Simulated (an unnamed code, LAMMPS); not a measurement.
# Forces and charges in free surface of ionic liquid triethylsulfonium formate with water at 340 K (81 atoms)

Wanted: forces, charges and levels of free surface of ionic liquid triethylsulfonium formate with water at 340 K (81 atoms).

Method: Kohn-Sham DFT, PBE+D4, PAW (set soft_2), plane waves, in the unnamed code.

**1. The starting structure**

The cell holds 81 atoms: 21 C, 3 S, 50 H and 7 O. Cell: a = 8.574 Å, b = 8.574 Å, c = 21.346 Å, α = 90.0°, β = 90.0°, γ = 90.0°. 3 triethylsulfonium, 3 formate, 1 H2O placed at random, at 1.02 g/cm³, as a film with 10 Å of vacuum; overlaps pushed apart, then 10 ps at 390 K with MMFF94 bonds, angles, torsions, charges and radii (Halgren, J. Comput. Chem. 17, 490 (1996)) in harmonic and 12-6 forms; SPC/E water (Berendsen, Grigera and Straatsma, J. Phys. Chem. 91, 6269 (1987)); charges of ions scaled by 0.8. Snapshot after 30 ps at 340 K and fixed volume. Vacuum lies along c.

Before any run, some limits are plain. The network of contacts between molecules at the start is that of the classical potential that made the cell, and needn't be the one that DFT or experiment would give. The Brillouin zone is sampled at Γ only, in a cell whose shortest periodic width is 9 Å.

**2. How the cell was made**

A classical potential makes the cell.

This step: classical MD, MMFF94 bonds, angles, torsions, charges and radii (Halgren, J. Comput. Chem. 17, 490 (1996)) in harmonic and 12-6 forms; SPC/E water (Berendsen, Grigera and Straatsma, J. Phys. Chem. 91, 6269 (1987)); charges of ions scaled by 0.8 (LAMMPS 22 Jul 2025 - Update 4).

Input file in.lmp:

```
# free surface of ionic liquid triethylsulfonium formate with water
units real
atom_style full
boundary p p p
bond_style harmonic
angle_style harmonic
dihedral_style opls
improper_style harmonic
special_bonds lj 0 0 0.5 coul 0 0 0.75
read_data data.lmp
neigh_modify delay 0 every 1 check yes one 4000
comm_modify cutoff 12.0
timestep 0.5
thermo_style custom step time temp pe press density
thermo_modify norm yes
# push overlapping molecules apart
pair_style soft 2.6
pair_coeff * * 0.0
variable a equal ramp(1,60)
fix ad all adapt 1 pair soft a * * v_a
velocity all create 390 229674 mom yes dist gaussian
fix lim all nve/limit 0.03
fix lan all langevin 390 390 50 229675 zero yes
thermo 1000
run 3000 post no
unfix ad
pair_style lj/cut/coul/long 7.7
pair_modify mix arithmetic
pair_coeff 1 1 0.0678 3.3680   # C
pair_coeff 2 2 0.2681 3.6400   # S
pair_coeff 3 3 0.0216 2.5400   # H
pair_coeff 4 4 0.0763 3.0960   # O
pair_coeff 5 5 0.0678 3.4070   # C
pair_coeff 6 6 0.1553 3.1660   # O
# [... 20 lines left out ...]
compute msd all msd com yes
thermo 7500
fix md all nvt temp 340 340 100
run 30000 post no
print "== T340: mean square displacement over the hold $(c_msd[4]:%.2f) A^2"
unfix md
uncompute msd
write_dump all custom T340.dump id type xs ys zs modify sort id
```

Started as:

```sh
$ lmp -in in.lmp -log none -nocite
```

Numbers of over 12 decimals in the logs are rounded to 6 here.

Log:

```text
LAMMPS (22 Jul 2025 - Update 4)
Reading data file ...
  orthogonal box = (0 0 0) to (8.57364 8.57364 21.34624)
  81 atoms
  orthogonal box = (0 0 0) to (8.57364 8.57364 21.34624)
  74 bonds
  127 angles
  135 dihedrals
  3 impropers
WARNING: Bond/angle/dihedral extent > half of periodic box length
   Step          Time           Temp          PotEng         Press         Density
         0   0              390            0.062701415    2197.9275      0.54056942
      1000   500            419.75943      1.4285574      3681.8544      0.54056942
      2000   1000           368.50864      1.216321       3390.2822      0.54056942
      3000   1500           361.17311      1.1647166      1987.5917      0.54056942
WARNING: Bond/angle/dihedral extent > half of periodic box length
PPPM initialization ...
WARNING: System is not charge neutral, net charge = 3e-05
  G vector (1/distance) = 0.3178966
  grid = 5 5 10
  estimated relative force accuracy = 5.3998231e-05
WARNING: Bond/angle/dihedral extent > half of periodic box length
   Step          Time           Temp          PotEng         Press         Density
      3000   1500           361.17311     -0.043844156   -7620.6261      0.54056942
[... 17 lines left out ...]
WARNING: Bond/angle/dihedral extent > half of periodic box length
   Step          Time           Temp          PotEng         Press         Density
      2000   1000           380.62833     -0.42142514    -1878.0059      0.54056942
[... 5 lines left out ...]
WARNING: Bond/angle/dihedral extent > half of periodic box length
WARNING: Bond/angle/dihedral extent > half of periodic box length
   Step          Time           Temp          PotEng         Press         Density
[... 4 lines left out ...]
WARNING: Bond/angle/dihedral extent > half of periodic box length
WARNING: Bond/angle/dihedral extent > half of periodic box length
   Step          Time           Temp          PotEng         Press         Density
[... 2 lines left out ...]
     30000   29000          335.98732     -0.93261287    -1920.9339      0.54056942
     37500   36500          330.30418     -0.97045628    -537.94301      0.54056942
     45000   44000          341.33257     -0.95135662     1705.1982      0.54056942
     47000   46000          313.86237     -1.0284419      3387.4965      0.54056942
WARNING: Bond/angle/dihedral extent > half of periodic box length
== T340: mean square displacement over the hold 24.51 A^2
```

The input also reads data.lmp (atoms, bonds and types; not printed here).

**3. Plane-wave single point**

One self-consistent run at the given positions yields energy and forces.

Input file input.yaml:

```yaml
crystal:
  lattice:
    - [8.57364, 0.0, 0.0]
    - [0.0, 8.57364, 0.0]
    - [0.0, 0.0, 21.34624]
  atoms:
    - { symbol: C, position: [0.48119, 0.40165, 0.43835] }
    - { symbol: C, position: [0.50702, 0.48219, 0.50107] }
    - { symbol: S, position: [0.7172, 0.4592, 0.52765] }
    - { symbol: C, position: [0.6858, 0.58942, 0.59653] }
    - { symbol: C, position: [0.82171, 0.57515, 0.64112] }
    - { symbol: C, position: [0.69502, 0.27981, 0.56903] }
    - { symbol: C, position: [0.83784, 0.17119, 0.56167] }
    - { symbol: H, position: [0.57019, 0.44919, 0.40293] }
    - { symbol: H, position: [0.49671, 0.27783, 0.44438] }
    - { symbol: H, position: [0.35741, 0.4153, 0.42485] }
    - { symbol: H, position: [0.48003, 0.60524, 0.49885] }
    - { symbol: H, position: [0.4382, 0.43265, 0.53891] }
    - { symbol: H, position: [0.57418, 0.56053, 0.62323] }
    - { symbol: H, position: [0.67912, 0.70501, 0.56975] }
    - { symbol: H, position: [0.77964, 0.5976, 0.68786] }
    - { symbol: H, position: [0.91247, 0.66369, 0.6286] }
    - { symbol: H, position: [0.8772, 0.46246, 0.64195] }
    - { symbol: H, position: [0.68796, 0.29702, 0.61713] }
    - { symbol: H, position: [0.58423, 0.21596, 0.56024] }
    - { symbol: H, position: [0.93699, 0.23876, 0.5771] }
    - { symbol: H, position: [0.87354, 0.14115, 0.51542] }
    - { symbol: H, position: [0.83087, 0.06788, 0.5929] }
    - { symbol: C, position: [0.35519, 0.96935, 0.05225] }
    - { symbol: C, position: [0.34272, 0.81853, 0.01825] }
    - { symbol: S, position: [0.26034, 0.66592, 0.07012] }
    - { symbol: C, position: [0.28333, 0.50759, 0.01355] }
    - { symbol: C, position: [0.24189, 0.53442, 0.9451] }
    - { symbol: C, position: [0.05601, 0.72091, 0.04981] }
    - { symbol: C, position: [0.9543, 0.60134, 0.08238] }
    - { symbol: H, position: [0.24233, 0.00154, 0.05996] }
    - { symbol: H, position: [0.42385, 0.06201, 0.03427] }
    - { symbol: H, position: [0.3963, 0.94438, 0.09677] }
    - { symbol: H, position: [0.45713, 0.78915, 0.00277] }
    - { symbol: H, position: [0.2688, 0.84641, 0.97387] }
    - { symbol: H, position: [0.3953, 0.46242, 0.01412] }
    - { symbol: H, position: [0.22879, 0.40515, 0.03378] }
    - { symbol: H, position: [0.31301, 0.61764, 0.92181] }
    - { symbol: H, position: [0.25768, 0.42074, 0.92559] }
    - { symbol: H, position: [0.11628, 0.5502, 0.93723] }
    - { symbol: H, position: [0.04126, 0.83712, 0.06748] }
    - { symbol: H, position: [0.03771, 0.73181, 0.00133] }
    - { symbol: H, position: [0.84087, 0.64633, 0.07229] }
    - { symbol: H, position: [0.98736, 0.50075, 0.05718] }
    - { symbol: H, position: [0.96816, 0.5811, 0.13328] }
    - { symbol: C, position: [0.60762, 0.95009, 0.77787] }
    - { symbol: C, position: [0.64647, 0.10521, 0.80796] }
    - { symbol: S, position: [0.7766, 0.23469, 0.76154] }
    - { symbol: C, position: [0.75544, 0.39963, 0.81647] }
    - { symbol: C, position: [0.60966, 0.4907, 0.80194] }
    - { symbol: C, position: [0.94912, 0.14634, 0.79067] }
    - { symbol: C, position: [0.08403, 0.25389, 0.7743] }
    - { symbol: H, position: [0.54447, 0.97677, 0.73514] }
    - { symbol: H, position: [0.55114, 0.86403, 0.80686] }
    - { symbol: H, position: [0.70672, 0.90005, 0.75681] }
    - { symbol: H, position: [0.53763, 0.1704, 0.8128] }
    - { symbol: H, position: [0.68575, 0.07923, 0.85561] }
    - { symbol: H, position: [0.74409, 0.35536, 0.86487] }
    - { symbol: H, position: [0.85289, 0.46865, 0.81164] }
    - { symbol: H, position: [0.62995, 0.60075, 0.82476] }
    - { symbol: H, position: [0.58444, 0.50197, 0.75386] }
    - { symbol: H, position: [0.51577, 0.42832, 0.82716] }
    - { symbol: H, position: [0.96792, 0.03913, 0.76561] }
    - { symbol: H, position: [0.93742, 0.13724, 0.8453] }
    - { symbol: H, position: [0.06218, 0.37183, 0.78888] }
    - { symbol: H, position: [0.10059, 0.23617, 0.72404] }
    - { symbol: H, position: [0.1962, 0.22048, 0.79466] }
    - { symbol: O, position: [0.44204, 0.9427, 0.60171] }
    - { symbol: C, position: [0.3238, 0.86021, 0.59711] }
    - { symbol: O, position: [0.30574, 0.71804, 0.58611] }
    - { symbol: H, position: [0.20758, 0.92563, 0.60551] }
    - { symbol: O, position: [0.29928, 0.67968, 0.81121] }
    - { symbol: C, position: [0.16538, 0.73347, 0.79714] }
    - { symbol: O, position: [0.06814, 0.80511, 0.8289] }
    - { symbol: H, position: [0.134, 0.73125, 0.7456] }
    - { symbol: O, position: [0.07864, 0.17454, 0.97204] }
    - { symbol: C, position: [0.93551, 0.13734, 0.98133] }
    - { symbol: O, position: [0.87922, 0.99976, 0.9856] }
    - { symbol: H, position: [0.85064, 0.23628, 0.98449] }
    - { symbol: O, position: [0.83198, 0.79678, 0.90082] }
    - { symbol: H, position: [0.8529, 0.8677, 0.93706] }
    - { symbol: H, position: [0.9237, 0.7974, 0.87189] }
kpoints:
  mp_grid: { grid: [1, 1, 1] }
hamiltonian:
  xc: pbe
  dispersion: d4
scf:
  occupations: { method: fixed }
output:
  forces: true
  populations: true
  dos:
    method: { smearing: { sigma: 0.1 } }
    de: 0.1
    projected: { site_lists: { C: [C], H: [H], O: [O], S: [S] } }
  eigenvalues: true
  write_density: true
  write_potential: true
  volumetric_format: npy
```

Started as:

```sh
$ dft run input.yaml --threads 8 --pin off --max-ram 15872MiB --backend cpu --events-out ev --progress --plain --runs-dir out
```

Log:

```text
Engine: dft, aarch64-unknown-linux-gnu
Pseudopotentials: kind: paw
Pseudopotential: C, paw, valence charge 4, recommended cutoff 420 eV (normal), C.paw
Pseudopotential: S, paw, valence charge 6, recommended cutoff 420 eV (normal), S.paw
Pseudopotential: H, paw, valence charge 1, recommended cutoff 420 eV (normal), H.paw
Pseudopotential: O, paw, valence charge 6, recommended cutoff 420 eV (normal), O.paw
[... 5 lines on functional and potentials left out ...]
Crystal: 81 atoms, lattice volume = 1569.105 Å³
Basis set: ecut = 420 eV, 30647 PW (Γ), exchange–correlation on 120×120×288 points (8 copies of the dense FFT grid, shifted against one another)
Bands: 178, of which v1, the nominal top of the filled ones, is band 97 counted from 1 (96 counted from 0)
Symmetry: 1 space group operations
Space group: P1 (ITA 1), of the structure as read, at distance tolerance 1.2e-4 Å
k-points: 1
[... 9 lines on functional and potentials left out ...]
Initial density: superposition of atomic densities (neutral atoms: chi_scale 0, normalization atom), corrected by the library's trained network
Initial wavefunctions: pseudopotential atomic-orbital guess
Functional: x = pbe(κ = 0.804, μ = 0.219515), c = pbe(β = 0.066725)
SCF iter   1: F=—  HF=-12746.163366 eV  |F-HF|=—  |Δ(HF+E_count)|=         —  Δρ=6.18e-3  dr2=1.75e0  ethr=1.77e-3  ⟨swp⟩=5.0  Hψ=654  notcnv=0  defer=78
preconditioner: auto → Resta (q_TF=auto, 1.926 Å⁻¹)  ε∞=1.9  [insulator: Δε(μ)=2.920 eV  Ē_g=13.391 eV  n_scr=200 (ndim 8)  ℏωp=12.6 eV  f_vac=0.507  ε∞_Penn≈1.9  vacuum switching on, ρ_ref=1.3e-2 e/Å³]
SCF iter   2: F=—  HF=-12745.535796 eV  |F-HF|=—  |Δ(HF+E_count)|=   6.28e-1  Δρ=3.65e-3  dr2=2.45e-1  ethr=9.03e-4  ⟨swp⟩=2.0  Hψ=300  notcnv=0  defer=79
SCF iter   3: F=—  HF=-12745.464986 eV  |F-HF|=—  |Δ(HF+E_count)|=   7.08e-2  Δρ=1.55e-3  dr2=5.88e-2  ethr=1.27e-4  ⟨swp⟩=2.0  Hψ=304  notcnv=0  defer=79
SCF iter   4: F=—  HF=-12745.453845 eV  |F-HF|=—  |Δ(HF+E_count)|=   1.11e-2  Δρ=1.08e-3  dr2=1.61e-2  ethr=3.03e-5  ⟨swp⟩=2.0  Hψ=204  notcnv=0  defer=79
SCF iter   5: F=—  HF=-12745.451729 eV  |F-HF|=—  |Δ(HF+E_count)|=   2.12e-3  Δρ=4.43e-4  dr2=2.70e-3  ethr=8.28e-6  ⟨swp⟩=2.0  Hψ=304  notcnv=0  defer=79
SCF iter   6: F=—  HF=-12745.451402 eV  |F-HF|=—  |Δ(HF+E_count)|=   3.27e-4  Δρ=1.30e-4  dr2=1.81e-4  ethr=1.39e-6  ⟨swp⟩=3.0  Hψ=203  notcnv=0  defer=75
SCF iter   7: F=—  HF=-12745.451465 eV  |F-HF|=—  |Δ(HF+E_count)|=   6.37e-5  Δρ=3.94e-5  dr2=1.71e-5  ethr=9.32e-8  ⟨swp⟩=2.0  Hψ=201  notcnv=0  defer=75
SCF iter   8: F=—  HF=-12745.451735 eV  |F-HF|=—  |Δ(HF+E_count)|=   2.70e-4  Δρ=1.56e-5  dr2=2.67e-6  ethr=8.82e-9  ⟨swp⟩=2.0  Hψ=201  notcnv=0  defer=73
SCF iter   9: F=—  HF=-12745.451736 eV  |F-HF|=—  |Δ(HF+E_count)|=   9.67e-7  Δρ=7.90e-6  dr2=7.99e-7  ethr=1.38e-9  ⟨swp⟩=3.0  Hψ=204  notcnv=0  defer=73
SCF iter  10: F=-12745.451736 eV  HF=-12745.451736 eV  |F-HF|=3.09e-8  |Δ(HF+E_count)|=   4.26e-8  Δρ=1.95e-6  dr2=3.73e-8  ethr=5.15e-11  ⟨swp⟩=25.0  Hψ=1927  notcnv=0
SCF 1 converged in 10 iterations: F = -12745.451736 eV  dr2 = 3.73e-8
  greatest PAW one-centre occupation: 0.872 electrons in one spin orbital (limit 2), on the O atom at site 72 (counted from 0), in its partial waves of l = 0
WARN: The output density's exchange-correlation potential varies sharply where the density is thin. Do not read a vacuum level from v_tot or v_xc, or from such a field of the output density. On a cell that repeats whose density bears no net charge and no dipole along the vacuum's axis use v_es (v_loc + v_h of the components); [...]
SCF converged after 10 iterations
Free energy (F): -12745.451736 eV
Harris-Foulkes:  -12745.451736 eV  (|F-HF|=3.09e-8)
Internal energy: -12745.451736 eV  (E = F + TS)
E sigma→0 (E₀):  -12745.451736 eV
Fermi energy:    -1.150989 eV
--- Per-component energies (eV) ---
  E_band       = -1832.587522
  E_kinetic    = 4156.514305
  E_local      = -34965.288237  (includes V_loc(G=0)·N_el)
  E_nonlocal   = 1080.840481
  E_hartree    = 15543.699449
  E_xc         = -2264.151629
  E_vxc        = -2745.701166  (∫ρ·V_xc dr)
  E_paw        = -5024.656308  (= ΣΔE_a)
  E_vpaw       = -446.303695  (= ΣTr[D̂ρ^β])
  E_aug_tail   = -0.051208  (compensation charges beyond the density's cutoff)
  E_ewald      = 8730.476254
  E_disp       = -2.834841  (pairwise vdW)
  E_smearing   = -0.000000  (= −TS)
  E_closure    = -0.000000  (closes the sum)
  Σ components = -12745.451736   (vs F -12745.451736, Δ=0.00e0)
--- Forces (eV/Å), atoms counted from 1 ---
  atom   1  C      0.78230336     0.75334544    -0.18865364
  atom   2  C      0.51964602    -0.50706830    -0.75302195
  atom   3  S     -2.36940854     0.53462112     0.99384483
  atom   4  C     -0.20198149     0.76018716    -0.47603681
  atom   5  C      0.84793956     1.50859139    -0.63961440
  atom   6  C      0.31841743    -2.97031087    -1.47790789
  atom   7  C     -0.13993328     0.55063583     0.99618234
  atom   8  H     -1.32491860    -0.57437801     0.60919565
  atom   9  H      0.29142146    -0.74214651    -0.16516716
  atom  10  H      0.40442310     0.32009608    -0.24173638
  atom  11  H      0.18104311     0.61767836     0.22359159
  atom  12  H     -0.07786330    -0.05482194     0.25564942
  atom  13  H      0.60273688     0.27627509    -1.43111325
  atom  14  H     -0.28167847    -0.83694893     1.29213665
[...]
atom  80  H      0.15199536    -0.17210160    -0.76469002
  atom  81  H     -0.23975971     0.16056703     0.58355715
  max |Σ_I F_I| component: 1.08e-4 eV/Å
--- Band table (eV) ---
  k-point 0: bands = ["-21.6853", "-21.6820", "-21.5508", "-20.1781", [... 162 levels ...], "6.3337", "6.4278", "6.4807", "6.5279", "6.5663", "6.5887", "6.6441", "6.7231", "6.8096", "6.8489", "6.9544", "7.0401"]
--- Löwdin populations: 81 sites ---
  site symbol       q [e]
     0      C      4.4544
     1      C      4.3073
     2      S      5.2731
[...]
80      H      0.6264
  spilling = 0.015587 (of n_electrons = 194.000000)
```

Wall time 5 s (8 threads of Arm Neoverse V2, shared host); peak memory 1.3 GiB.

The program notes that the exchange-correlation potential is rough where the density is thin.

Read from the output:

```yaml
free_energy: -12745.4517 eV
free_energy_per_atom: -157.3513 eV/atom
scf_cycles: 10
r_m_s_force_component: 0.9292 eV/Å
longest_force: 3.333 eV/Å
fermi_energy: -1.151 eV
spacing_of_highest_filled_and_lowest_empty_level: 1.073 eV
spilling_of_the_projection: 0.01559
```

Neighbours are counted within 1.34 Å (H-C), 1.21 Å (H-O), 1.85 Å (C-C), 1.68 Å (C-O), 2.21 Å (C-S).

Length of the force by element and coordination:

```tsv
element	coordination	atoms	mean length of the force (eV/Å)	spread	least	most
C	all	21	1.83	0.715	0.919	3.33
C	3	3	2.05	0.370	1.76	2.57
C	4	18	1.80	0.751	0.919	3.33
H	all	50	1.17	0.710	0.23	3.31
O	all	7	1.22	0.284	0.766	1.53
O	1	6	1.29	0.233	0.887	1.53
O	2	1	0.766	0	0.766	0.766
S	all	3	2.78	0.263	2.57	3.16
```

Löwdin charges by element and coordination (they lack the spilled electrons, 0.037 e an atom on average):

```tsv
element	coordination	atoms	mean charge (e)	spread	least	most
C	all	21	-0.285	0.298	-0.499	0.452
C	3	3	0.427	0.02	0.403	0.452
C	4	18	-0.404	0.0709	-0.499	-0.286
H	all	50	0.218	0.0542	0.0161	0.374
O	all	7	-0.585	0.096	-0.814	-0.508
O	1	6	-0.546	0.0217	-0.572	-0.508
O	2	1	-0.814	0	-0.814	-0.814
S	all	3	0.731	0.0146	0.715	0.750
```

Density of states as counts of states in windows of 1 eV (from the Fermi level), total and the larger projections:

```tsv
from (eV)	to (eV)	total	C p	H s	O p	S p	C s
-18	-17	1.6	0.2	0.2	0.1	0.0	0.0
-17	-16	5.3	0.4	1.3	0.0	0.3	3.3
-16	-15	6.7	0.5	1.7	0.0	0.4	4.0
-15	-14	4.1	0.7	0.9	0.0	0.0	1.7
-14	-13	1.9	0.3	0.4	0.0	0.0	0.8
-13	-12	6.4	1.2	2.0	0.0	0.4	2.5
-12	-11	8.7	1.8	2.7	0.0	0.5	3.1
-11	-10	2.9	0.7	0.9	0.0	0.2	0.8
-10	-9	2.9	1.7	0.6	0.0	0.4	0.1
-9	-8	19.5	10.2	4.1	1.2	1.9	0.9
-8	-7	16.9	9.9	4.0	0.9	0.9	0.4
-7	-6	16.1	9.7	4.1	0.6	1.1	0.1
-6	-5	30.1	15.2	7.2	3.7	2.3	0.1
-5	-4	28.0	11.8	5.7	6.9	2.3	0.1
-4	-3	2.5	1.2	0.8	0.4	0.1	0.0
-3	-2	2.0	0.1	0.1	1.7	0.0	0.0
-2	-1	4.5	0.0	0.0	4.4	0.0	0.0
-1	0	14.7	0.1	1.0	13.2	0.0	0.1
0	1	1.2	0.2	0.2	0.7	0.1	0.1
1	2	6.9	2.0	0.4	0.0	2.5	0.8
2	3	8.7	1.5	1.2	0.0	1.7	0.9
3	4	11.6	1.6	2.8	0.1	0.4	0.9
4	5	30.3	5.0	5.8	1.2	0.6	1.7
```

With fixed occupations the program's Fermi level is the highest filled level; weight inside the gap is the broadening of levels at its edges.

Between -21 and -18 eV lie 18 more states.

The levels nearest the highest filled one (over half full), pooled over k-points and spins:

```tsv
level less the highest filled one (eV)	occupation
-0.686	2
-0.601	2
-0.553	2
-0.352	2
-0.249	2
0	2
1.07	0
1.67	0
1.74	0
2.02	0
2.08	0
2.22	0
```

Planar average of the electrostatic potential energy along the normal, with the Fermi level as zero, after a running mean with a triangular window 4 Å wide at its base:

```tsv
height (Å)	potential energy (eV)
0.0	0.20
0.6	-0.29
1.2	-0.26
1.8	0.39
2.4	1.36
3.0	2.24
3.7	2.91
4.3	3.07
4.9	3.10
5.5	3.09
6.1	3.07
6.7	3.03
7.3	2.93
7.9	2.71
8.4	2.43
9.0	2.09
9.6	1.76
10.2	1.40
11.0	0.72
11.6	0.21
12.2	-0.09
12.7	0.21
13.3	1.03
13.9	1.98
14.5	2.50
15.1	2.13
15.7	0.91
16.3	-0.40
16.9	-1.01
17.5	-0.44
18.2	1.31
18.8	2.43
19.4	2.72
20.0	2.20
20.6	1.31
21.2	0.39
```

(Part 1 of 2 ends here.)

[Logs are printed without paths, hosts, clocks, repeated set-up lines and the standing remarks that a program may print on its own settings, such as how far it seeks lower states.]

[Hosts, paths, dates, database ids (printed as entryN), source tags and the programs' standing remarks are cut or masked in the printed files.]

[The MMFF94 radii named for the starting cell were scaled by 0.96; in molecules described by MMFF94, hydrogen bound to N, O or S took a small fixed 12-6 site in their place.]
